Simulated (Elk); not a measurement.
# Energy-loss spectra of MgI2 at finite momentum

What would EELS show for MgI2 at finite q? The cell comes from an older database entry, whose edges can differ from later determinations, mostly by under a per cent.

Program: Elk 11.2.3 (patched build). Level of theory: DFT, PBE, all-electron APW+lo, Dirac cores, scalar-relativistic bands, RPA, finite momentum transfer. Results are calculated unless marked as measured.

The database entry behind the starting cell has ideal inner coordinates that were not refined, so it need not match the best structure at ambient conditions.

## Step 1: The starting structure

The structure is trigonal, space group P-3m1 (No. 164). The conventional cell has a = 4.140 Å, b = 4.140 Å, c = 6.880 Å, α = 90.00°, β = 90.00°, γ = 120.00°. Nearest to I lie 3 Mg at 2.94 Å. Nearest to Mg lie 6 I at 2.94 Å. Farther neighbours and most contacts between anions are not listed.

## Step 2: Ground state

First the ground state: is it a metal or has it a gap?

This step: DFT, PBE, all-electron APW+lo, Dirac cores, scalar-relativistic bands, ground state (Elk 11.2.3 (patched build)).

The input, elk.in:

```
tasks
  0
  120

xctype
  20

nempty
  14

lorbcnd
  .true.

rgkmax
  7.0

swidth
  0.0018375

maxscl
  100

epsengy
  1e-05

sppath
  './'

avec
  7.823466155986 0.000000000000 0.000000000000
  -3.911733077993 6.775320436732 0.000000000000
  0.000000000000 0.000000000000 13.001315737425

atoms
  2
  'I.in'
  2
  0.666666666667 0.333333333333 0.750000000000   0.000 0.000 0.000
  0.333333333333 0.666666666667 0.250000000000   0.000 0.000 0.000
  'Mg.in'
  1
  0.000000000000 0.000000000000 0.000000000000   0.000 0.000 0.000

ngridk
  9 9 5
```

Launch:

```
$ OMP_NUM_THREADS=4 elk
```

Numbers of over 12 decimals in the logs are rounded to 6 here.

The log of the run:

```text
┌─────────────────────────┐
│ Elk code version 11.2.3 │
└─────────────────────────┘

All units are atomic (Hartree, Bohr, etc.)

┌─────────────────────────────────────────────────┐
│ Ground-state run starting from atomic densities │
└─────────────────────────────────────────────────┘

Lattice vectors :
   7.823466156       0.000000000       0.000000000
  -3.911733078       6.775320437       0.000000000
   0.000000000       0.000000000       13.00131574

Reciprocal lattice vectors :
  0.8031204049      0.4636817820      -0.000000000
[...]
muffin-tins (core leakage)
  species : 1 (I)
[...]
atom 2                    :    50.97573455     (  0.2008870072E-03)
  species : 2 (Mg)
   atom 1                    :    10.38272247     ( -0.9828258740E-07)
 total in muffin-tins        :    112.3341916
 total calculated charge     :    117.9995097
 total charge                :    118.0000000
 error                       :   0.4902822306E-03

┌──────────────────────────────┐
│ Self-consistent loop stopped │
└──────────────────────────────┘

Warning : core states of species 1 leak from the muffin-tin :   0.2008870072E-03

Wrote STATE.OUT
[key lines of the parts left out:]
total energy                :     -14438.579585783
```

The job ended after 21 s (4 threads of Arm Neoverse V2, shared host; peak memory 0.18 GiB; 73 s of CPU time).

Numbers from this step:

| Quantity | Value |
| --- | --- |
| total energy | -14439 Ha |
| Fermi energy | 3.312 eV |
| DOS at the Fermi level | 1.99e-9 states/eV/cell |
| gap on the k-mesh | 3.467 eV |
| direct gap on the mesh | 3.646 eV |

There is a gap, 3.47 eV on this mesh (points off the mesh can give less).

## Step 3: Loss at finite momentum

The inverse dielectric function at finite momentum is what electrons and inelastic X-rays measure.

This step: DFT, PBE, all-electron APW+lo, Dirac cores, scalar-relativistic bands, RPA, finite momentum transfer (Elk 11.2.3 (patched build)).

elk.in: that of step 2 with these lines changed.

```diff
@@ -1,4 +1,12 @@
 tasks
-  0
-  120
+  320
+
+fxctype
+  1
+
+gmaxrf
+  2.2
+
+vecql
+  0.222222222222 0.000000000000 0.000000000000
 
@@ -17,9 +25,7 @@
 swidth
-  0.0018375
+  0.0073499
 
-maxscl
-  100
-
-epsengy
-  1e-05
+wplot
+  400 100 0
+  0.0 1.10248
```

Launch:

```
$ OMP_NUM_THREADS=4 elk
```

The log of the run:

```text
┌─────────────────────────────────┐
│ Elk code version 11.2.3 started │
└─────────────────────────────────┘

Info(readinput): the functional depends on the density's gradient
 muffin-tin radial points multiplied by    2.00000
 (not where nrmtscf is given)

┌────────────────────┐
│ Current task : 320 │
└────────────────────┘

Info(tddftlr):
 Dielectric tensor written to EPSILON_TDDFT.OUT
 Inverse written to EPSINV_TDDFT.OUT
 q-vector (lattice coordinates) :
  0.2222222222       0.000000000       0.000000000
 q-vector length :   0.2060807920

┌──────────────────┐
│ Elk code stopped │
└──────────────────┘
```

Wall time 14 min (4 threads); peak memory 0.51 GiB; 57 min of CPU time.

Read-outs, printed or worked out from the files:

| Quantity | Value |
| --- | --- |
| centre of weight of the strongest loss peak in the window | 16.86 eV |

|q| = 0.39 Å⁻¹. The momentum lies along (0.87, 0.50, 0.00); shown as far as the bands summed reach, 26 eV. The loss function −Im 1/ε(q,E), q = 0.39 Å⁻¹ by energy loss; read off at these points:

```csv
energy loss (eV),"loss function −Im 1/ε(q,E), q = 0.39 Å⁻¹"
1.0,0.00159
2.0,0.00344
3.0,0.00620
4.0,0.0159
5.0,0.0623
6.0,0.0871
7.0,0.140
8.0,0.172
9.0,0.303
10.0,0.406
11.0,0.478
12.0,0.604
13.0,0.909
14.0,1.30
14.7,1.42
15.0,1.34
16.0,1.42
17.0,1.45
17.2,1.46
18.0,1.25
19.0,1.35
20.0,1.07
21.0,0.886
22.0,0.778
23.0,0.667
24.0,0.573
25.0,0.491
```

The loss function −Im 1/ε(q,E), q = 0.39 Å⁻¹ has its highest peak at 17.2 eV.

## Step 4: Outcome

| Property | Result |
| --- | --- |
| centre of weight of the strongest loss peak in the window (loss at finite momentum, q = 0.39 per Å) | 16.9 eV |

**Reading.** At q = 0.39 Å⁻¹ the loss function has distinct maxima near 14.7 eV, 17.1 eV and 18.8 eV. Heights and fine structure depend on the k-mesh and the broadening typed. Spin-orbit coupling is left out although heavy atoms are present. The window ends at 26 eV, and stronger loss can lie above it. Excitons are missing, and the PBE gap shifts the onset of loss. Besides steps told in other documents, this task had 1 step that ran out of time; those not told in a step above aren't shown.

[Machine, clock and banner lines and Python warnings are left out of the logs.]

[Logs are printed without paths, hosts, clocks, repeated set-up lines and the standing remarks that a program may print on its own settings, such as how far it seeks lower states.]

[Hosts, paths, dates, database ids (printed as entryN), source tags and the programs' standing remarks are cut or masked in the printed files.]
